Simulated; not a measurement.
# BP (F-43m): V_P, q = −1

Aim: the structure, spin and electronic states of V_P in BP (F-43m) with charge −1. The model is a cell of 54 host atoms with 1 P taken out.

Program: an electronic-structure code. Level of theory: plane-wave PAW DFT, r2SCAN; relaxation and single points of a defect supercell at fixed charge in a uniform background. Results are calculated unless marked as measured.

## Step 1: The starting structure

The cell holds 53 atoms: 27 B and 26 P. Its edges and angles: a = 9.623 Å, b = 9.623 Å, c = 9.623 Å, α = 60.0°, β = 60.0°, γ = 60.0°. It derives from BP (space group F-43m). Nearest the centre at fractional (0.250, 0.583, 0.583): B34 at 1.96 Å, B16 at 1.96 Å, B28 at 1.96 Å, B32 at 1.96 Å, P15 at 3.21 Å, P21 at 3.21 Å, P6 at 3.21 Å, P13 at 3.21 Å. The cell carries charge −1.

Coordinates:

```xyz
53
Lattice="0.0000 6.8048 6.8048 6.8048 0.0000 6.8048 6.8048 6.8048 0.0000" Properties=species:S:1:pos:R:3 pbc="T T T"
B     0.0000    0.0000    0.0000
P     3.4024    3.4024    3.4024
B     2.2683    2.2683    0.0000
P     5.6707    5.6707    3.4024
B     4.5365    4.5365    0.0000
P     7.9389    7.9389    3.4024
B     2.2683    0.0000    2.2683
P     5.6707    3.4024    5.6707
B     4.5365    2.2683    2.2683
B     6.8048    4.5365    2.2683
P    10.2072    7.9389    5.6707
B     4.5365    0.0000    4.5365
P     7.9389    3.4024    7.9389
B     6.8048    2.2683    4.5365
P    10.2072    5.6707    7.9389
B     9.0731    4.5365    4.5365
P    12.4755    7.9389    7.9389
B     0.0000    2.2683    2.2683
P     3.4024    5.6707    5.6707
B     2.2683    4.5365    2.2683
P     5.6707    7.9389    5.6707
B     4.5365    6.8048    2.2683
P     7.9389   10.2072    5.6707
B     2.2683    2.2683    4.5365
P     5.6707    5.6707    7.9389
B     4.5365    4.5365    4.5365
P     7.9389    7.9389    7.9389
B     6.8048    6.8048    4.5365
P    10.2072   10.2072    7.9389
B     4.5365    2.2683    6.8048
P     7.9389    5.6707   10.2072
B     6.8048    4.5365    6.8048
P    10.2072    7.9389   10.2072
B     9.0731    6.8048    6.8048
P    12.4755   10.2072   10.2072
B     0.0000    4.5365    4.5365
P     3.4024    7.9389    7.9389
B     2.2683    6.8048    4.5365
P     5.6707   10.2072    7.9389
B     4.5365    9.0731    4.5365
P     7.9389   12.4755    7.9389
B     2.2683    4.5365    6.8048
P     5.6707    7.9389   10.2072
B     4.5365    6.8048    6.8048
P     7.9389   10.2072   10.2072
B     6.8048    9.0731    6.8048
P    10.2072   12.4755   10.2072
B     4.5365    4.5365    9.0731
P     7.9389    7.9389   12.4755
B     6.8048    6.8048    9.0731
P    10.2072   10.2072   12.4755
B     9.0731    9.0731    9.0731
P    12.4755   12.4755   12.4755
```

Known beforehand: the electronic dielectric constant, 9.31, and the static one, 9.42, computed on the host (DFPT, PBEsol, on the r2SCAN cell), and a cell off the functional's own equilibrium shifts the ionic part.

The cell's shortest repeat is 9.6 Å.

## Step 2: Geometry, r2SCAN

Each atom starts 0.05 Å or so off its site in a random direction: a symmetric start keeps its symmetry, and would miss off-centre moves and Jahn–Teller distortions. Forces are taken on a 2×2×2 shifted mesh. The cell holds 1 electron more than the neutral one, with a uniform background that keeps it neutral on the whole.

File qm1.relax/input.yaml:

```yaml
crystal:
  lattice:
    - [0.0, 2.26826757, 2.26826757]
    - [2.26826757, 0.0, 2.26826757]
    - [2.26826757, 2.26826757, 0.0]
  atoms:
    - { symbol: B, position: [0.0, 0.0, 0.0] }
    - { symbol: P, position: [0.75, 0.75, 0.75] }
  supercell: [3, 3, 3]
  defects: [{ vacancy: 9 }]
total_charge: -1
basis:
  ecutwfc: 500
  xc_grid: 2
hamiltonian:
  xc: r2scan
kpoints:
  mp_grid: { grid: [2, 2, 2], shift: [0.5, 0.5, 0.5] }
scf:
  occupations: { method: fixed }
  max_iter: 60
output:
  forces: true
  charged_corrections: { epsilon: 9.31, static_epsilon: 9.42 }
relax:
  f_tol: 0.02
  max_steps: 80
  random_displacement: { amplitude: 0.05, seed: 3613 }
checkpoint:
  write: "../qm1.relax.run"
  compress: false
  write_wavefunctions: true
  write_every: 100000
```

Command:

```console
> dft run input.yaml --threads 4 --pin off --max-ram 7536MiB --backend cpu --events-out ev --progress --plain --runs-dir out
```

Numbers of over 12 decimals in the logs are rounded to 6 here.

The log of the run:

```text
[... repeated set-up lines and file paths are left out, and long positions are rounded to six places ...]
Engine: dft, aarch64-unknown-linux-gnu
Pseudopotentials: kind: paw
Pseudopotential: B, paw, valence charge 3, recommended cutoff 500 eV (meta_gga), B.paw
Pseudopotential: P, paw, valence charge 5, recommended cutoff 500 eV (meta_gga), P.paw
Functional definition: r2SCAN
  parameter k0 = 0.174
  parameter k1 = 0.065
  parameter a1 = 4.9479
  exchange = r2scan_x(k0 = k0, k1 = k1, a1 = a1)
  correlation = r2scan_c
Crystal: 53 atoms, lattice volume = 630.197 Å³
Basis set: ecut = 500 eV, 16049 PW (Γ), exchange–correlation on 144×144×144 points (8 copies of the dense FFT grid, shifted against one another)
Bands: 159, of which v1, the nominal top of the filled ones, is band 106 counted from 1 (105 counted from 0)
Symmetry: 1 space group operations
k-points: 4 of 8 (time reversal used)
Non-local potential: B, projectors of the file, l = 0: 2, l = 1: 2, l = 2: 1
Non-local potential: P, projectors of the file, l = 0: 2, l = 1: 2, l = 2: 2
PAW form: soft (Blöchl's): semilocal exchange-correlation on the pseudo side does not see the compensation charge
PAW frozen core: B, regenerated for the run's functional (the file was generated under x = pbe(κ = 0.804, μ = 0.219515), c = pbe(β = 0.066725))
PAW frozen core: P, regenerated for the run's functional (the file was generated under x = pbe(κ = 0.804, μ = 0.219515), c = pbe(β = 0.066725))
PAW one-centre angular grid: B, 302 points (default); XC on 160 Gauss nodes
PAW one-centre angular grid: P, 302 points (default); XC on 160 Gauss nodes
Initial density: superposition of atomic densities (neutral atoms scaled as one to the charged cell's electrons: chi_scale 0, normalization atom), corrected by the library's trained network
Initial wavefunctions: pseudopotential atomic-orbital guess
Functional: x = r2scan, c = r2scan; τ floored in thin density (d = 2e-4 eV/Å³)
SCF iter   1: F=—  HF=-23973.045337 eV  |F-HF|=—  |Δ(HF+E_count)|=         —  Δρ=6.29e-3  dr2=6.93e-1  dr2_τ=3.44e0  ethr=1.77e-3  ⟨swp⟩=5.0  Hψ=2273  notcnv=0  defer=204
preconditioner: auto → Resta (q_TF=auto, 2.275 Å⁻¹)  ε∞=4.6  [insulator: Δε(μ)=0.186 eV  Ē_g=11.321 eV  n_scr=136 (ndim 8)  ℏωp=21.5 eV  f_vac=0.000  ε∞_Penn≈4.6]
SCF iter   2: F=—  HF=-23973.859813 eV  |F-HF|=—  |Δ(HF+E_count)|=   8.14e-1  Δρ=3.71e-3  dr2=1.05e-1  dr2_τ=2.29e-3  ethr=3.27e-4  ⟨swp⟩=3.0  Hψ=986  notcnv=0  defer=204
SCF iter   3: F=—  HF=-23973.846373 eV  |F-HF|=—  |Δ(HF+E_count)|=   1.34e-2  Δρ=1.10e-3  dr2=9.13e-3  dr2_τ=4.76e-4  ethr=4.95e-5  ⟨swp⟩=4.0  Hψ=900  notcnv=0  defer=204
SCF iter   4: F=—  HF=-23973.845561 eV  |F-HF|=—  |Δ(HF+E_count)|=   8.13e-4  Δρ=2.37e-4  dr2=6.21e-4  dr2_τ=5.29e-5  ethr=4.31e-6  ⟨swp⟩=3.8  Hψ=1087  notcnv=0  defer=204
SCF iter   5: F=—  HF=-23973.845663 eV  |F-HF|=—  |Δ(HF+E_count)|=   1.02e-4  Δρ=1.09e-4  dr2=1.47e-4  dr2_τ=6.62e-6  ethr=2.93e-7  ⟨swp⟩=2.2  Hψ=729  notcnv=0  defer=204
SCF iter   6: F=—  HF=-23973.845698 eV  |F-HF|=—  |Δ(HF+E_count)|=   3.55e-5  Δρ=3.72e-5  dr2=1.25e-5  dr2_τ=3.96e-7  ethr=6.95e-8  ⟨swp⟩=2.2  Hψ=704  notcnv=0  defer=204
SCF iter   7: F=-23973.845709 eV  HF=-23973.845710 eV  |F-HF|=3.91e-7  |Δ(HF+E_count)|=   1.14e-5  Δρ=1.33e-5  dr2=2.29e-6  dr2_τ=8.57e-8  ethr=4.72e-9  ⟨swp⟩=6.0  Hψ=1819  notcnv=0
SCF 1 converged in 7 iterations: F = -23973.845709 eV  dr2 = 2.29e-6
  greatest PAW one-centre occupation: 0.776 electrons in one spin orbital (limit 2), on the P atom at site 40 (counted from 0), in its partial waves of l = 0
relax step   1: F+E_penalty+E_count = -23973.84570936 eV  Δ(F+E_penalty+E_count) = +0.000e0 eV  max|allowed force component| = 2.804e0 eV/Å  Δτ_max = 0.0000 Å  (7 SCF iters, dr2 threshold 1.00e-5 eV, accepted)
[... the SCF cycles and remarks between the steps are left out from here to the last step ...]
relax step   2: F+E_penalty+E_count = -23975.17771460 eV  Δ(F+E_penalty+E_count) = -1.332e0 eV  max|allowed force component| = 1.359e0 eV/Å  Δτ_max = 0.0872 Å  (5 SCF iters, dr2 threshold 1.00e-4 eV, accepted)
relax step   3: F+E_penalty+E_count = -23975.60862734 eV  Δ(F+E_penalty+E_count) = -4.309e-1 eV  max|allowed force component| = 1.085e-1 eV/Å  Δτ_max = 0.1246 Å  (5 SCF iters, dr2 threshold 1.00e-4 eV, accepted)
relax step   4: F+E_penalty+E_count = -23975.60753478 eV  Δ(F+E_penalty+E_count) = +1.093e-3 eV  max|allowed force component| = 1.380e-1 eV/Å  Δτ_max = 0.0545 Å  (6 SCF iters, dr2 threshold 7.35e-7 eV, rejected (line search))
relax step   5: F+E_penalty+E_count = -23975.61035449 eV  Δ(F+E_penalty+E_count) = -1.727e-3 eV  max|allowed force component| = 5.329e-2 eV/Å  Δτ_max = 0.0273 Å  (7 SCF iters, accepted)
relax step   6: F+E_penalty+E_count = -23975.61011781 eV  Δ(F+E_penalty+E_count) = +2.367e-4 eV  max|allowed force component| = 5.792e-2 eV/Å  Δτ_max = 0.0320 Å  (7 SCF iters, rejected (line search))
SCF iter   1: F=—  HF=-23975.611721 eV  |F-HF|=—  |Δ(HF+E_count)|=         —  Δρ=5.85e-4  dr2=2.53e-3  dr2_τ=1.13e-3  ethr=1.18e-5  ⟨swp⟩=5.8  Hψ=1291  notcnv=0  defer=204
SCF iter   2: F=—  HF=-23975.611897 eV  |F-HF|=—  |Δ(HF+E_count)|=   1.76e-4  Δρ=2.98e-4  dr2=5.32e-4  dr2_τ=3.82e-6  ethr=1.19e-6  ⟨swp⟩=2.2  Hψ=853  notcnv=0  defer=204
SCF iter   3: F=—  HF=-23975.611754 eV  |F-HF|=—  |Δ(HF+E_count)|=   1.42e-4  Δρ=5.51e-5  dr2=3.54e-5  dr2_τ=1.53e-6  ethr=2.51e-7  ⟨swp⟩=3.0  Hψ=770  notcnv=0  defer=204
SCF iter   4: F=—  HF=-23975.611574 eV  |F-HF|=—  |Δ(HF+E_count)|=   1.81e-4  Δρ=1.91e-5  dr2=2.52e-6  dr2_τ=1.20e-7  ethr=1.67e-8  ⟨swp⟩=2.8  Hψ=758  notcnv=0  defer=204
SCF iter   5: F=—  HF=-23975.611575 eV  |F-HF|=—  |Δ(HF+E_count)|=   1.20e-6  Δρ=7.18e-6  dr2=2.97e-7  dr2_τ=7.40e-9  ethr=1.19e-9  ⟨swp⟩=2.8  Hψ=792  notcnv=0  defer=204
SCF iter   6: F=-23975.611575 eV  HF=-23975.611575 eV  |F-HF|=2.26e-8  |Δ(HF+E_count)|=   2.55e-7  Δρ=1.77e-6  dr2=5.09e-8  dr2_τ=2.19e-9  ethr=4.72e-11  ⟨swp⟩=6.0  Hψ=2027  notcnv=0
SCF 7 converged in 6 iterations: F = -23975.611575 eV  dr2 = 5.09e-8
relax step   7: F+E_penalty+E_count = -23975.61157531 eV  Δ(F+E_penalty+E_count) = -1.221e-3 eV  max|allowed force component| = 5.162e-3 eV/Å  Δτ_max = 0.0158 Å  (6 SCF iters, accepted)
NSCF: frozen V_eff on 4 k-points
the band table was solved once a step of the walk had ended and its energy, with any forces and stress, was formed, with the checks that follow a solve (3720 applications of the Hamiltonian). They found nothing against the state; [...]
iter 1 solved again at ethr=2.40e-11 eV; its pass at ethr=3.10e-3 eV (dr2=5.09e-8 eV) is discarded
SCF iter   1: F=—  HF=-23975.611575 eV  |F-HF|=—  |Δ(HF+E_count)|=         —  Δρ=1.77e-6  dr2=5.09e-8  dr2_τ=2.19e-9  ethr=2.40e-11  ⟨swp⟩=1.0  Hψ=1768  notcnv=0
SCF iter   2: F=-23975.611575 eV  HF=-23975.611575 eV  |F-HF|=6.27e-9  |Δ(HF+E_count)|=  2.11e-10  Δρ=9.80e-7  dr2=6.93e-9  dr2_τ=3.32e-10  ethr=2.40e-11  ⟨swp⟩=5.0  Hψ=1557  notcnv=0
SCF 8 converged in 2 iterations: F = -23975.611575 eV  dr2 = 6.93e-9
NSCF: frozen V_eff on 4 k-points
the band table was solved once a step of the walk had ended and its energy, with any forces and stress, was formed, with the checks that follow a solve (2402 applications of the Hamiltonian). They found nothing against the state; [...]
SCF converged after 2 iterations
Free energy (F): -23975.611575 eV
Harris-Foulkes:  -23975.611575 eV  (|F-HF|=6.27e-9)
Internal energy: -23975.611575 eV  (E = F + TS)
E sigma→0 (E₀):  -23975.611575 eV
Fermi energy:    10.258572 eV
--- Per-component energies (eV) ---
  E_band       = 440.537411
  E_kinetic    = 3212.459854
  E_local      = -1995.653917  (includes V_loc(G=0)·N_el)
  E_nonlocal   = 1164.282233
  E_hartree    = 533.799313
  E_xc         = -2404.685483
  E_vxc        = -2859.898659  (∫ρ·V_xc dr)
  E_paw        = -17132.186930  (= ΣΔE_a)
  E_vpaw       = -279.338000  (= ΣTr[D̂ρ^β])
  E_aug_tail   = -0.000027  (compensation charges beyond the density's cutoff)
  E_vtau       = 131.087367  (kinetic-family band-sum trace: ∫τ·v_τ [+ j·A + Jᵃ·Aᵃ] dr)
  E_ewald      = -7350.766787
  E_core_change = -2.859832  (= ΣΔE_core)
  E_smearing   = -0.000000  (= −TS)
  E_closure    = -0.000000  (closes the sum)
  E_deformation_potential = -15.871340  (in the stress; not in F)
  Σ components = -23975.611575   (vs F -23975.611575, Δ=0.00e0)
--- Forces (eV/Å), atoms counted from 1 ---
  atom   1  B     -0.00004833    -0.00002680     0.00009071
  atom   2  P     -0.00031520     0.00122454     0.00062065
  [... 3 atoms left out ...]
  atom   6  P     -0.00006898    -0.00037654    -0.00037362
  [... 4 atoms left out ...]
  atom  11  P     -0.00120781    -0.00143846     0.00029060
  [... 1 atom left out ...]
  atom  13  P     -0.00083383    -0.00149659     0.00026747
  [... 1 atom left out ...]
  atom  15  P     -0.00077878    -0.00002223    -0.00114899
  atom  16  B      0.00473230    -0.00466356    -0.00510628
  [... 10 atoms left out ...]
  atom  27  P      0.00067400    -0.00214162    -0.00191202
  atom  28  B      0.00086088    -0.00156551     0.00173945
  [... 3 atoms left out ...]
  atom  32  B     -0.00116952     0.00041964     0.00047746
  [... 1 atom left out ...]
  atom  34  B     -0.00301341    -0.00237309    -0.00254708
  [... 16 atoms left out ...]
  atom  51  P      0.00047504    -0.00077990    -0.00125072
  [... 2 atoms left out ...]
  max |Σ_I F_I| component: 2.45e-3 eV/Å
--- Charged-cell corrections in eV (Makov–Payne, q = -1.000 e, ε = 9.420) ---
  F (periodic)     = -23975.611575  (uncorrected; the corrections below are reported, never added to it)
  E_corr1          = +0.257485  (monopole, q²α_M/2εL)
  F Makov-Payne    = -23975.354091  (F + E_corr1; no measured alignment; for a localised charge, not one spread in a band: unchecked)
  no potential alignment in this run, which stands beside a crystal: run the host's input off dft write-host-input, and read the two finished runs by dft place-levels (neither reads a slab, a wire or a sheet, whose cell leaves a vacuum)
--- Band table (eV) ---
  k-point 0: bands = ["-7.2480", "-6.2257", "-5.6048", "-5.6047", [... 151 left out ...] "15.1448", "15.4694", "15.4694", "15.7287"]
  k-point 1: bands = ["-6.9150", "-6.5626", "-6.2177", "-5.9204", [... 151 left out ...] "15.1885", "15.2775", "15.3204", "15.4825"]
  [... further k-points left out ...]
--- Relaxed structure (7 steps of the walk, 5 accepted, 0 SCFs on fresh bases) ---
  F+E_penalty+E_count = -23975.61157531 eV   max|allowed force component| = 5.162e-3 eV/Å
  atoms:
    - { symbol: B, position: [-0.000383, -0.000672, 6.611757753665742e-5] }
    - { symbol: P, position: [0.249877, 0.249030, 0.249761] }
    [... 3 atoms left out ...]
    - { symbol: P, position: [0.249817, 0.252569, 0.913009] }
    [... 4 atoms left out ...]
    - { symbol: P, position: [0.250149, 0.582989, 0.914239] }
    [... 1 atom left out ...]
    - { symbol: P, position: [0.249812, 0.912250, 0.253340] }
    [... 1 atom left out ...]
    - { symbol: P, position: [0.250149, 0.913490, 0.583731] }
    - { symbol: B, position: [-0.014519, 0.670421, 0.671149] }
    [... 10 atoms left out ...]
    - { symbol: P, position: [0.580666, 0.582991, 0.583736] }
    - { symbol: B, position: [0.337691, 0.317946, 0.671295] }
    [... 3 atoms left out ...]
    - { symbol: B, position: [0.337643, 0.670521, 0.318807] }
    [... 1 atom left out ...]
    - { symbol: B, position: [0.341077, 0.673917, 0.674661] }
    [... 16 atoms left out ...]
    - { symbol: P, position: [0.919802, 0.912207, 0.583392] }
    [... 2 atoms left out ...]
```

Run time: 2.3 min. Hardware: 4 threads of Arm Neoverse V2, shared host; peak memory 3 GiB; 9.1 min of CPU time.

Relaxation path:

```csv
step,energy less that of the first step (eV),largest force component (eV/Å)
1,0.0000,2.8042
2,-1.3320,1.3594
3,-1.7629,0.1085
4,-1.7618,0.1380
5,-1.7646,0.0533
6,-1.7644,0.0579
7,-1.7659,0.0052
```

Relaxation steps 4, 6 were tried and not accepted.

The atoms that moved most (Å, from the sites as typed, ahead of the random displacement, the mean shift of all atoms taken out):

```csv
atom,dx,dy,dz,length
B34,0.108,0.108,0.108,0.187
B28,-0.069,0.062,-0.069,0.116
B32,-0.068,-0.069,0.062,0.115
B16,0.060,-0.067,-0.067,0.113
P47,-0.026,-0.003,0.023,0.034
P51,-0.026,0.023,-0.003,0.034
P25,0.022,-0.003,-0.025,0.034
P13,-0.003,0.022,-0.025,0.034
```

The largest force component ends at 0.0052 eV/Å, within the tolerance of 0.02 eV/Å. The energy fell by 1.77 eV, counted from the randomly displaced start.

The atoms nearest to the centre after the run:

```csv
atom,distance (Å)
B16,2.078
B32,2.079
B28,2.085
B34,2.145
P13,3.171
P51,3.171
P25,3.173
P47,3.175
P21,3.177
P6,3.178
P15,3.180
P27,3.182
P8,3.183
P45,3.183
P11,3.184
P4,3.186
```

[end of part 1 of 2]

[Logs are printed without paths, hosts, clocks, repeated set-up lines and the standing remarks that a program may print on its own settings, such as how far it seeks lower states.]

[Hosts, paths, dates, database ids (printed as entryN), source tags and the programs' standing remarks are cut or masked in the printed files.]

[A defect's name tells the site on which it was built; relaxed atoms can leave that site.]

[For some hosts the program warned that the k-mesh of the response run may be too coarse for force constants and the static dielectric constant; such warnings are not shown here.]
